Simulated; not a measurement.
## ZnSe (Stilleite, F-43m): ε∞ across the axis, mean against strain, fitted and tested on a withheld row

System: ZnSe (Stilleite, F-43m), 1 Zn and 1 Se in the cell. From the study “ZnSe (Stilleite, F-43m) under biaxial strain in the (111) plane”.

Method: DFT PBE, scalar-relativistic, plane waves, PAW; PAW set soft_1. Settings shared by all rows: cutoff 420 eV. Only the zone centre was solved, so an instability at another wavevector cannot show here.

Stress is positive in compression; energies are extrapolated to zero smearing, and E0 is that at rest; the axis is the normal of the plane; the edges not held and the atoms are relaxed in each cell.

Results; the value marked ? is withheld:

```csv
strain (%),"ε∞ across the axis, mean"
-4,7.1760
-3,7.1964
-2,7.2359
-1,7.2924
0,?
1,7.4483
2,7.5448
3,7.6525
4,7.7698
```

**Question.** What ε∞ across the axis, mean should the row at strain = 0 % hold? Fit a suitable law to the other rows.

**Law.** No simple law fixes how ε∞ follows the strain; it is smooth while the state stays the same, so a cubic is fitted. In symbols, ε∞ = c0 + c1 x + c2 x² + c3 x³, x in %.

**Fit.** Least squares on 8 rows gives c0 = 7.36319, c1 = 0.07825, c2 = 0.0068436 and c3 = -2.5109e-4.

```csv
strain (%),computed,fit,computed − fit
-4,7.1760,7.17576,0.00024
-3,7.1964,7.19681,-0.00041
-2,7.2359,7.23607,-0.00017
-1,7.2924,7.29203,0.00037
1,7.4483,7.44803,0.00027
2,7.5448,7.54506,-0.00026
3,7.6525,7.65275,-0.00025
4,7.7698,7.76962,0.00018
```

At zero strain ε∞ changes by 1.06 % for each percent of strain.

**Prediction.** At strain = 0 % the law predicts 7.36319. The computed value is 7.3617, 0.00149 below the prediction (under 0.1 % of it). The row lies between fitted rows, so this is an interpolation. The miss is 5.3 times the rms residual of the fit, 0.00028.

Wall times in the study that this comes from, which may hold more runs than are used here (PBE, ZnSe, 2 atoms, cutoff 420 eV), all on 4 threads of AMD EPYC (Zen 3), shared host:

| run | k-mesh | runs | wall time |
| --- | --- | --- | --- |
| cell relaxation | 8×8×8 | 1 | 9.2 s |
| cell relaxation | 12×12×12 | 9 | 7.6 to 42 s each |
| DFPT phonons | 12×12×12 | 9 | 1.9 to 2.6 min each |

[Logs are printed without paths, hosts, clocks, repeated set-up lines and the standing remarks that a program may print on its own settings, such as how far it seeks lower states.]

[Hosts, paths, dates, database ids (printed as entryN), source tags and the programs' standing remarks are cut or masked in the printed files.]
